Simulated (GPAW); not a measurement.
## Quasiparticle gap of Te2Mo (P6_3/mmc) in GPAW

How does a plane-wave GW calculation on Te2Mo (P6_3/mmc) run from the first input to the gap?

Calculated with GPAW 26.7.0; PBE and many-body steps on it, plane waves.

**What was measured.**

- Gap 0.83 ± 0.05 eV: smallest (indirect) gap from electron and hole threshold voltage difference; ionic-liquid gated field-effect transistor; 270 K; film (exfoliated flakes 20-40 nm thick on SiO2/Si) (“Surface transport and band gap structure of exfoliated 2H-MoTe2 crystals”, 2014, arxiv:1407.1219).

- Gap 1.06 eV: direct gap at K (A transition); photoreflectance; 295 K; bulk crystal (commercial Bridgman-grown bulk crystal) (“Photoacoustic and modulated reflectance studies of indirect and direct band gap in van der Waals crystals”, 2017, pmc:5684221).

- Gap 0.88 ± 0.05 eV: indirect optical gap from extrapolated square root of absorption; phonon energy not resolved; optical transmission spectroscopy; 300 K; bulk crystal (exfoliated flakes 32 nm to 20 um thick, from chemical vapour transport crystal) (“Surface transport and band gap structure of exfoliated 2H-MoTe2 crystals”, 2014, arxiv:1407.1219).

- Gap 0.94 eV: indirect optical gap from PL (phonon-assisted emission peak); photoluminescence; 300 K; bulk crystal (thick exfoliated flake, about 50 layers or more) (“Direct versus indirect band gap emission and exciton-exciton annihilation in atomically thin molybdenum ditelluride (MoTe2)”, 2016, arxiv:1602.03071).

- Gap 1.03 eV: direct optical gap (A exciton hot luminescence) from PL; photoluminescence; 300 K; bulk crystal (thick exfoliated flake, about 50 layers or more) (“Direct versus indirect band gap emission and exciton-exciton annihilation in atomically thin molybdenum ditelluride (MoTe2)”, 2016, arxiv:1602.03071).

This is a selection; 1 further report is not listed.

**1. Set-up**

It takes space group P6_3/mmc (No. 194, hexagonal). The conventional cell has a = 3.518 Å, b = 3.518 Å, c = 13.974 Å, α = 90.00°, β = 90.00°, γ = 120.00°. Nearest to Te lie 3 Mo at 2.72 Å. Nearest to Mo lie 6 Te at 2.72 Å. Farther neighbours and most contacts between anions are not listed.

Coordinates:

```cif
data_structure
_symmetry_space_group_name_H-M 'P 1'
_symmetry_Int_Tables_number 1
_cell_length_a 3.5182
_cell_length_b 3.5182
_cell_length_c 13.9736
_cell_angle_alpha 90.000
_cell_angle_beta 90.000
_cell_angle_gamma 120.000
_cell_volume 149.79
loop_
_atom_site_label
_atom_site_type_symbol
_atom_site_fract_x
_atom_site_fract_y
_atom_site_fract_z
_atom_site_occupancy
Te1 Te 0.33333 0.66667 0.62100 1
Te2 Te 0.66667 0.33333 0.12100 1
Te3 Te 0.33333 0.66667 0.87900 1
Te4 Te 0.66667 0.33333 0.37900 1
Mo5 Mo 0.33333 0.66667 0.25000 1
Mo6 Mo 0.66667 0.33333 0.75000 1
```

The cell and positions come from the Crystallography Open Database and are kept as given unless a step says otherwise. Spin-orbit coupling is left out unless a step names it.

**2. Ground state**

This step: GPAW 26.7.0; DFT, PBE, plane waves, PAW.

The ground-state density comes first.

Contents of run.py:

```python
import json
import numpy as np
from gpaw.mpi import world
from ase import Atoms
from gpaw import GPAW, PW, FermiDirac

atoms = Atoms(['Te', 'Te', 'Te', 'Te', 'Mo', 'Mo'],
    cell=[[3.5182000000, 0.0000000000, 0.0000000000],
      [-1.7591000000, 3.0468505756, 0.0000000000],
      [0.0000000000, 0.0000000000, 13.9736000000]],
    scaled_positions=[[0.3333333333, 0.6666666667, 0.6210000000],
      [0.6666666667, 0.3333333333, 0.1210000000],
      [0.3333333333, 0.6666666667, 0.8790000000],
      [0.6666666667, 0.3333333333, 0.3790000000],
      [0.3333333333, 0.6666666667, 0.2500000000],
      [0.6666666667, 0.3333333333, 0.7500000000]],
    pbc=(True, True, True))
calc = GPAW(mode=PW(450),
    xc='PBE',
    kpts={'size': (6, 6, 2), 'gamma': True},
    occupations=FermiDirac(0.001),
    nbands=-9,
    convergence={'density': 1e-6, 'bands': -3},
    maxiter=100,
    txt='gs.txt')
atoms.calc = calc
res = {'energy': atoms.get_potential_energy()}
kpts = calc.get_ibz_k_points()
res['kpts'] = kpts
res['eigenvalues'] = [calc.get_eigenvalues(kpt=k) for k in range(len(kpts))]
res['n_electrons'] = calc.get_number_of_electrons()
calc.write('gs.gpw')

if world.rank == 0:
    with open('result.json', 'w') as f:
        json.dump(res, f, default=lambda x: x.tolist())
```

The run is started by

```
mpirun -n 8 gpaw python run.py
```

Numbers of over 12 decimals in the logs are rounded to 6 here.

The log of the run:

```text
__  _  _
 | _ |_)|_||  |
 |__||  | ||/\| - 26.7.0

Input parameters:
  mode=PW(ecut=450.000000),
  convergence={'density': 1e-06, 'bands': -3},
  kpts=MonkhorstPack(size=(6, 6, 2), gamma=True),
  maxiter=100,
  nbands=-9,
  occupations=Occupations(name='fermi-dirac', width=0.001, fixmagmom=False),
  xc=XC(name='PBE')
  [... matrices ...]
Diagonalizing LCAO Hamiltonian
Converting LCAO to pw mode

        Te

           Mo

        Te

           Te

        Mo

           Te

Atoms  # Å, Bohr magnetons
|   | symbol |         x |        y |         z |    initial magnetic moments |
| 0 |     Te | -0.000000 | 2.031234 |  8.677606 | ( 0.0000,  0.0000,  0.0000) |
| 1 |     Te |  1.759100 | 1.015617 |  1.690806 | ( 0.0000,  0.0000,  0.0000) |
| 2 |     Te | -0.000000 | 2.031234 | 12.282794 | ( 0.0000,  0.0000,  0.0000) |
| 3 |     Te |  1.759100 | 1.015617 |  5.295994 | ( 0.0000,  0.0000,  0.0000) |
| 4 |     Mo | -0.000000 | 2.031234 |  3.493400 | ( 0.0000,  0.0000,  0.0000) |
| 5 |     Mo |  1.759100 | 1.015617 | 10.480200 | ( 0.0000,  0.0000,  0.0000) |

Unit cell  # Å
| periodic |         x |        y |         z |   lengths |     angles |
|      yes |  3.518200 | 0.000000 |  0.000000 |  3.518200 |  90.000000 |
|      yes | -1.759100 | 3.046851 |  0.000000 |  3.518200 |  90.000000 |
|      yes |  0.000000 | 0.000000 | 13.973600 | 13.973600 | 120.000000 |

Number of symmetries: 12
Symmetry operations  # r_c * U_cc + t_c -> r_c
|    | kind |            matrix            |
|  0 |  σ   |  1, 1, 0,  0,-1, 0,  0, 0, 1 |
|  1 |  S6  |  1, 1, 0, -1, 0, 0,  0, 0,-1 |
|  2 |  E   |  1, 0, 0,  0, 1, 0,  0, 0, 1 |
|  3 |  C2  |  1, 0, 0, -1,-1, 0,  0, 0,-1 |
|  4 |  C2  |  0, 1, 0,  1, 0, 0,  0, 0,-1 |
|  5 |  C3  |  0, 1, 0, -1,-1, 0,  0, 0, 1 |
|  6 |  S6  |  0,-1, 0,  1, 1, 0,  0, 0,-1 |
|  7 |  σ   |  0,-1, 0, -1, 0, 0,  0, 0, 1 |
|  8 |  σ   | -1, 0, 0,  1, 1, 0,  0, 0, 1 |
|  9 |  i   | -1, 0, 0,  0,-1, 0,  0, 0,-1 |
| 10 |  C3  | -1,-1, 0,  1, 0, 0,  0, 0, 1 |
| 11 |  C2  | -1,-1, 0,  0, 1, 0,  0, 0,-1 |

BZ-sampling:
  Number of BZ points: 72
  Number of IBZ points: 14

  Monkhorst-Pack size: [6, 6, 2]
  Monkhorst-Pack shift: [0.083333, 0.083333, 0.25]

K-points  # in reciprocal-cell coordinates
|     |                                coordinates |     weight |
|   0 | (  0.00000000,   0.00000000,   0.00000000) | 0.01388889 |
|   1 | (  0.00000000,   0.00000000,   0.50000000) | 0.01388889 |
|   2 | (  0.16666667,   0.00000000,   0.00000000) | 0.08333333 |
|   3 | (  0.16666667,   0.00000000,   0.50000000) | 0.08333333 |
|   4 | (  0.33333333,  -0.16666667,   0.00000000) | 0.08333333 |
|   5 | (  0.33333333,  -0.16666667,   0.50000000) | 0.08333333 |
|   6 | (  0.33333333,   0.00000000,   0.00000000) | 0.08333333 |
|   7 | (  0.33333333,   0.00000000,   0.50000000) | 0.08333333 |
|   8 | (  0.33333333,   0.33333333,   0.00000000) | 0.02777778 |
|   9 | (  0.33333333,   0.33333333,   0.50000000) | 0.02777778 |
| ... |                                            |            |
|  13 | (  0.50000000,   0.50000000,   0.50000000) | 0.04166667 |

Plane wave coefficients: 3312
Cutoff: 450.000000 eV

Spin-components: 1 (collinear spins)
Bands:           35
Projectors:      32
Spin-degeneracy: 2
Datatype:        complex128

  Storage: CPU
  Wave functions: 24_844_960 bytes (3_105_620 per core)
  Projectors: 18_456_256 bytes (2_307_032 per core)
  [... matrices ...]
Parallelization:
  kpt:    8
  domain: 1
  band:   1

Density:
  Valence electrons: 52.0
  Components: 1
  Grid points: [18 18 70]
  Charge: 0.0  # |e|

Potential:
  Grid points: [18 18 70]

species:
  Te:
    name:    Tellurium
    Z:       52.0
    valence: 6
    core:    46
    charge:  0.0  # [|e|]
    compensation charges:
      type: gauss
      rc: 0.36  # [Å]
      lmax: 2
    cutoffs:
      filter: 2.09  # [Å]
      core: 3.17  # [Å]
    projectors
    | kind |    occ | energy [eV] | rcut [Å] |
    |   5s |  2.000 |     -15.089 |    1.180 |
    |   5p |  4.000 |      -5.955 |    1.196 |
    |    s |        |      12.123 |    1.180 |
    |    p |        |      21.256 |    1.196 |
    |    d |        |       0.000 |    1.238 |

    Using partial waves for Te as LCAO basis

  Mo:
    name:    Molybdenum
    Z:       42.0
    valence: 14
    core:    28
    charge:  0.0  # [|e|]
    compensation charges:
      type: gauss
      rc: 0.38  # [Å]
      lmax: 2
    cutoffs:
      filter: 2.16  # [Å]
      core: 1.42  # [Å]
    projectors
    | kind |    occ | energy [eV] | rcut [Å] |
    |   4s |  2.000 |     -64.307 |    1.238 |
    |   5s |  1.000 |      -4.084 |    1.238 |
    |   4p |  6.000 |     -38.491 |    1.296 |
    |   5p |  0.000 |      -1.044 |    1.296 |
    |   4d |  5.000 |      -3.754 |    1.296 |
    |    d |        |      23.458 |    1.296 |

    Using partial waves for Mo as LCAO basis

Reference energy: -959430.878998  # eV

eigensolver:
  PPCG
  Converge bands: -3
  niter=2

density mixing:
  MSR1-Mixer
  Pratt-step length: 0.05
  Maximum mixing coefficient: 0.75
  Old densities: 10
  SVD Regularization: 0.005
  Good broyden scale: 1.0
  Trust region scale: 1.0
  Backstep threshold: 4.0
  History deletion threshold: 6.0
  Fourier metric: weight=20.0, sigma=0.015

occupation numbers:
  Fermi-Dirac:
    width: 0.0010  # eV

poisson solver:
  ecut: 3600.000000  # eV

xc functional:
  name: PBE with 2 nearest neighbor stencil

Initialization done in: 3.131 s

convergence criteria:
- Maximum integral of absolute [dens]ity change: 1e-06 electrons / valence electron
- Maximum [total energy] change in last 3 cyles: 0.0005 eV / valence electron
- Maximum integral of absolute [eigenst]ate change: 4e-08 eV^2 / valence electron
maximum number of iterations: 100

SCF iterations
|iter     |     time |      energy | eigst |  dens |
|iter:   1|  |  -38.382282 | +0.60 |       |
|iter:   2|  |  -38.021609 | -1.22 | -1.07 |
|iter:   3|  |  -37.170509 | -1.21 | -1.12 |
|iter:   4|  |  -36.969947 | -1.38 | -1.41 |
|iter:   5|  |  -36.965155 | -2.54 | -1.84 |
|iter:   6|  |  -36.982134c| -2.24 | -2.12 |
|iter:   7|  |  -36.963790c| -2.27 | -2.22 |
|iter:   8|  |  -36.963760c| -4.34 | -2.95 |
|iter:   9|  |  -36.963766c| -5.90 | -3.63 |
|iter:  10|  |  -36.963767c| -7.05 | -4.28 |
|iter:  11|  |  -36.963767c| -7.81c| -5.05 |
|iter:  12|  |  -36.963767c| -8.22c| -5.61 |
|iter:  13|  |  -36.963767c| -8.65c| -6.42c|

Converged in 13 steps
SCF loop duration: 7.417 s (0.571 s/step)
Energy contributions relative to reference atoms: (reference = -959430.878998)
  [... matrices ...]
Energy contributions:
  Kinetic:          18.986368
  Coulomb:         -25.596101
  Zero:             -0.164007
  External:          0.000000
  Xc:              -30.190026
  Entropy:          -0.000000
  Spinorbit:         0.000000
  ----------------------------
  Free energy:     -36.963767
  Extrapolated:    -36.963767

dipole moment: (-0.000099, -0.000172, -0.000789)  # |e|*Ang

Fermi level: 8.863
Eigenvalues  # (at kpt = [0.000, 0.000, 0.000])
| band index |      eig [eV] | occ [0-2] |
|          0 |       -52.716 |     2.000 |
|        ... |               |           |
|         18 |         6.327 |     2.000 |
|         19 |         7.086 |     2.000 |
|         20 |         7.092 |     2.000 |
|         21 |         7.092 |     2.000 |
|         22 |         7.127 |     2.000 |
|         23 |         7.127 |     2.000 |
|         24 |         7.814 |     2.000 |
|         25 |         8.138 |     2.000 |
|         26 |        11.035 |     0.000 |
[...]
|         30 |        11.260 |     0.000 |
|         31 |        11.260 |     0.000 |
|         32 |        11.514 |     0.000 |
|         33 |        11.514 |     0.000 |
|         34 |        13.861 |     0.000 |

Gap: 0.819 eV
Transition (v -> c):
  (s=0, k=0, n=25, [0.00, 0.00, 0.00]) -> (s=0, k=4, n=26, [0.33, -0.17, 0.00])
Direct/indirect transitions are different
Direct gap: 1.027 eV
Transition at: (s=0, k=8, n=25, [0.33, 0.33, 0.00])
# Writing to gs.gpw (mode='')
  [... matrices ...]
```

The job ended after 14 s (8 MPI ranks of AMD EPYC 7R43, shared host; peak memory 1.6 GiB; 1.8 min of CPU time).

This step gave:

- total energy: -36.96 eV
- gap: 0.8190 eV
- k of the valence top: 0, 0, 0
- k of the conduction bottom: 0.3333, -0.1667, 0
- least direct gap: 1.027 eV

The gap is indirect, with the least direct gap 0.21 eV higher.

**3. Bands along the symmetry lines**

Levels along a band path, at the cheap level, show where the edges lie and whether the meshes to come will hold them.

Contents of run.py:

```python
import json
import numpy as np
from gpaw.mpi import world
from gpaw import GPAW

path = [[0.000000, 0.000000, 0.000000],
    [0.062500, 0.000000, 0.000000],
    [0.125000, 0.000000, 0.000000],
    [0.187500, 0.000000, 0.000000],
    [0.250000, 0.000000, 0.000000],
    [0.312500, 0.000000, 0.000000],
    [0.375000, 0.000000, 0.000000],
    [0.437500, 0.000000, 0.000000],
    [0.500000, 0.000000, 0.000000],
    [0.479167, 0.041667, 0.000000],
    [0.458333, 0.083333, 0.000000],
    [0.437500, 0.125000, 0.000000],
    [0.416667, 0.166667, 0.000000],
    [0.395833, 0.208333, 0.000000],
    [0.375000, 0.250000, 0.000000],
    [0.354167, 0.291667, 0.000000],
    [0.333333, 0.333333, 0.000000],
    [0.291667, 0.291667, 0.000000],
    [0.250000, 0.250000, 0.000000],
    [0.208333, 0.208333, 0.000000],
    [0.166667, 0.166667, 0.000000],
    [0.125000, 0.125000, 0.000000],
    [0.083333, 0.083333, 0.000000],
    [0.041667, 0.041667, 0.000000],
    [0.000000, 0.000000, 0.000000],
    [0.000000, 0.000000, 0.062500],
    [0.000000, 0.000000, 0.125000],
    [0.000000, 0.000000, 0.187500],
    [0.000000, 0.000000, 0.250000],
    [0.000000, 0.000000, 0.312500],
    [0.000000, 0.000000, 0.375000],
    [0.000000, 0.000000, 0.437500],
    [0.000000, 0.000000, 0.500000],
    [0.062500, 0.000000, 0.500000],
    [0.125000, 0.000000, 0.500000],
    [0.187500, 0.000000, 0.500000],
    [0.250000, 0.000000, 0.500000],
    [0.312500, 0.000000, 0.500000],
    [0.375000, 0.000000, 0.500000],
    [0.437500, 0.000000, 0.500000],
    [0.500000, 0.000000, 0.500000],
    [0.479167, 0.041667, 0.500000],
    [0.458333, 0.083333, 0.500000],
    [0.437500, 0.125000, 0.500000],
    [0.416667, 0.166667, 0.500000],
    [0.395833, 0.208333, 0.500000],
    [0.375000, 0.250000, 0.500000],
    [0.354167, 0.291667, 0.500000],
    [0.333333, 0.333333, 0.500000],
    [0.291667, 0.291667, 0.500000],
    [0.250000, 0.250000, 0.500000],
    [0.208333, 0.208333, 0.500000],
    [0.166667, 0.166667, 0.500000],
    [0.125000, 0.125000, 0.500000],
    [0.083333, 0.083333, 0.500000],
    [0.041667, 0.041667, 0.500000],
    [0.000000, 0.000000, 0.500000],
    [0.500000, 0.000000, 0.500000],
    [0.500000, 0.000000, 0.437500],
    [0.500000, 0.000000, 0.375000],
    [0.500000, 0.000000, 0.312500],
    [0.500000, 0.000000, 0.250000],
    [0.500000, 0.000000, 0.187500],
    [0.500000, 0.000000, 0.125000],
    [0.500000, 0.000000, 0.062500],
    [0.500000, 0.000000, 0.000000],
    [0.333333, 0.333333, 0.500000],
    [0.333333, 0.333333, 0.437500],
    [0.333333, 0.333333, 0.375000],
    [0.333333, 0.333333, 0.312500],
    [0.333333, 0.333333, 0.250000],
    [0.333333, 0.333333, 0.187500],
    [0.333333, 0.333333, 0.125000],
    [0.333333, 0.333333, 0.062500],
    [0.333333, 0.333333, 0.000000]]
calc = GPAW('gs.gpw').fixed_density(kpts=path,
    symmetry='off',
    nbands=36,
    convergence={'bands': 32},
    txt='bands.txt')
res = {}
kpts = calc.get_ibz_k_points()
res['kpts'] = kpts
res['eigenvalues'] = [calc.get_eigenvalues(kpt=k) for k in range(len(kpts))]
res['n_electrons'] = calc.get_number_of_electrons()

if world.rank == 0:
    with open('result.json', 'w') as f:
        json.dump(res, f, default=lambda x: x.tolist())
```

The run is started by

```
mpirun -n 8 gpaw python run.py
```

The log of the run:

```text
Diagonalizing LCAO Hamiltonian
Converting LCAO to pw mode
convergence criteria:
- Maximum integral of absolute [eigenst]ate change: 4e-08 eV^2 / valence electron
maximum number of iterations: 100

SCF iterations
|iter     |     time |      energy | eigst |  dens |
|iter:   1|  |             | +0.40 |       |
|iter:   2|  |             | -1.08 |       |
|iter:   3|  |             | -2.19 |       |
[...]
|iter:   8|  |             | -5.96 |       |
|iter:   9|  |             | -6.69 |       |
|iter:  10|  |             | -7.43c|       |
SCF steps: 10
  __  _  _
 | _ |_)|_||  |
 |__||  | ||/\| - 26.7.0

Input parameters:
  mode=PW(ecut=450.000000),
  convergence={'bands': 32},
  gpts=array([18, 18, 70]),
  kpts=KPoints(kpts=array([[0.      , 0.      , 0.      ],
         [0.0625  , 0.      , 0.      ],
         [0.125   , 0.      , 0.      ],
         [0.1875  , 0.      , 0.      ],
[...]
[0.479167, 0.041667, 0.      ],
         [0.458333, 0.083333, 0.      ],
[...]
[0.416667, 0.166667, 0.      ],
[...]
[0.5     , 0.      , 0.0625  ],
         [0.5     , 0.      , 0.      ],
[...]
[0.333333, 0.333333, 0.125   ],
         [0.333333, 0.333333, 0.0625  ],
         [0.333333, 0.333333, 0.      ]])),
  maxiter=100,
  nbands=36,
  occupations=Occupations(name='fermi-dirac', width=0.001, fixmagmom=False),
  parallel={},
  symmetry=Symmetry(point_group=False, time_reversal=False),
  xc=XC(name='PBE')
```

It took 28 s on 8 MPI ranks; peak memory 1.8 GiB; 3.7 min of CPU time.

This step gave:

```yaml
gap: 0.7177 eV
k_of_the_valence_top: 0, 0, 0
k_of_the_conduction_bottom: 0.2083, 0.2083, 0
least_direct_gap: 1.027 eV
```

The gap is 0.718 eV, −0.101 eV from the run before at this level.

Electronic bands along the path, in eV, zero at the top of the highest filled band:

| point | band 23 | band 24 | band 25 | band 26 | band 27 | band 28 | band 29 | band 30 |
| --- | --- | --- | --- | --- | --- | --- | --- | --- |
| Γ | -1.01 | -1.01 | -0.32 | 0.00 | 2.90 | 2.90 | 3.03 | 3.03 |
| halfway | -1.15 | -1.08 | -0.90 | -0.83 | 1.18 | 1.76 | 1.86 | 1.92 |
| M | -1.01 | -0.96 | -0.61 | -0.33 | 1.25 | 1.31 | 1.44 | 1.77 |
| halfway | -1.92 | -1.63 | -0.51 | -0.27 | 1.17 | 1.30 | 1.74 | 1.79 |
| K | -1.82 | -1.82 | -0.31 | -0.07 | 0.95 | 0.95 | 1.16 | 2.16 |
| halfway | -1.10 | -0.83 | -0.82 | -0.68 | 0.82 | 1.56 | 1.58 | 1.59 |
| Γ | -1.01 | -1.01 | -0.32 | 0.00 | 2.90 | 2.90 | 3.03 | 3.03 |
| halfway | -1.02 | -1.02 | -0.21 | -0.02 | 2.91 | 2.91 | 2.98 | 2.98 |
| A | -1.03 | -1.03 | -0.08 | -0.08 | 2.93 | 2.93 | 2.93 | 2.93 |
| halfway | -1.18 | -1.18 | -0.88 | -0.88 | 1.45 | 1.45 | 1.99 | 1.99 |
| L | -0.97 | -0.97 | -0.47 | -0.47 | 1.27 | 1.27 | 1.62 | 1.62 |
| halfway | -1.87 | -1.87 | -0.39 | -0.39 | 1.25 | 1.25 | 1.79 | 1.79 |
| H | -1.97 | -1.97 | -0.21 | -0.21 | 0.96 | 0.96 | 1.62 | 1.62 |
| halfway | -1.07 | -1.07 | -0.72 | -0.72 | 1.11 | 1.11 | 1.70 | 1.70 |
| A | -1.03 | -1.03 | -0.08 | -0.08 | 2.93 | 2.93 | 2.93 | 2.93 |
| jump to L | -0.97 | -0.97 | -0.47 | -0.47 | 1.27 | 1.27 | 1.62 | 1.62 |
| halfway | -0.99 | -0.96 | -0.57 | -0.37 | 1.25 | 1.30 | 1.49 | 1.73 |
| M | -1.01 | -0.96 | -0.61 | -0.33 | 1.25 | 1.31 | 1.44 | 1.77 |
| jump to H | -1.97 | -1.97 | -0.21 | -0.21 | 0.96 | 0.96 | 1.62 | 1.62 |
| halfway | -1.89 | -1.89 | -0.28 | -0.12 | 0.96 | 0.96 | 1.30 | 1.98 |
| K | -1.82 | -1.82 | -0.31 | -0.07 | 0.95 | 0.95 | 1.16 | 2.16 |

**4. Empty states on the mesh, 3×3×2 mesh, 209 bands**

The sums over transitions need many empty states on a uniform mesh; this step solves for them.

Contents of run.py:

```python
import json
import numpy as np
from gpaw.mpi import world
from gpaw import GPAW

calc = GPAW('gs.gpw').fixed_density(kpts={'size': (3, 3, 2), 'gamma': True},
    nbands=243,
    convergence={'bands': 209},
    update_fermi_level=True,
    txt='nscf.txt')
calc.write('full.gpw', mode='all')
res = {}
kpts = calc.get_ibz_k_points()
res['kpts'] = kpts
res['eigenvalues'] = [calc.get_eigenvalues(kpt=k) for k in range(len(kpts))]
res['n_electrons'] = calc.get_number_of_electrons()

if world.rank == 0:
    with open('result.json', 'w') as f:
        json.dump(res, f, default=lambda x: x.tolist())
```

The run is started by

```
mpirun -n 8 gpaw python run.py
```

The log of the run:

```text
Diagonalizing LCAO Hamiltonian
Converting LCAO to pw mode
convergence criteria:
- Maximum integral of absolute [eigenst]ate change: 4e-08 eV^2 / valence electron
maximum number of iterations: 100

SCF iterations
|iter     |     time |      energy | eigst |  dens |
|iter:   1|  |             | +4.03 |       |
|iter:   2|  |             | +2.87 |       |
|iter:   3|  |             | +1.77 |       |
[...]
|iter:  15|  |             | -7.03 |       |
|iter:  16|  |             | -7.19 |       |
|iter:  17|  |             | -7.64c|       |
SCF steps: 17
  __  _  _
 | _ |_)|_||  |
 |__||  | ||/\| - 26.7.0

Input parameters:
  mode=PW(ecut=450.000000),
  convergence={'bands': 209},
  gpts=array([18, 18, 70]),
  kpts=MonkhorstPack(size=(3, 3, 2), gamma=True),
  maxiter=100,
  nbands=243,
  occupations=Occupations(name='fermi-dirac', width=0.001, fixmagmom=False),
  parallel={},
  xc=XC(name='PBE')
# Writing to full.gpw (mode='all')
  [... matrices ...]

timing:  # [seconds]
  Total: 0.198  # ━━━━━━━━━━━━━━━━━━━━━━━━━━━━━━━━━━━━━━━━━━━━━━━━━━━━━━━━━━━
```

Run time: 42 s. Hardware: 8 MPI ranks; peak memory 1.5 GiB.

Numbers from this step:

```
gap                                                           : 0.9538 eV
k of the valence top                                          : 0, 0, 0
k of the conduction bottom                                    : 0.3333, 0.3333, 0
least direct gap                                              : 1.027 eV
k points computed                                             : 6
lowest point of the top converged band, above the valence top : 55.1696 eV
```

On this mesh the gap is 0.954 eV. The earlier step found 0.819 eV, so this mesh misses an edge.

(Part 1 of 2 ends here.)

[Paths, hosts, dates, memory and timing lines, banners, echoed tables and standing remarks are left out of the program output.]

[Logs are printed without paths, hosts, clocks, repeated set-up lines and the standing remarks that a program may print on its own settings, such as how far it seeks lower states.]

[Runs of the session that timed out or met a known fault of the program may be left out.]

[No measured gap is set beside runs whose start may be inverted or whose files or cutoffs have a known fault.]

[Hosts, paths, dates, database ids (printed as entryN), source tags and the programs' standing remarks are cut or masked in the printed files.]
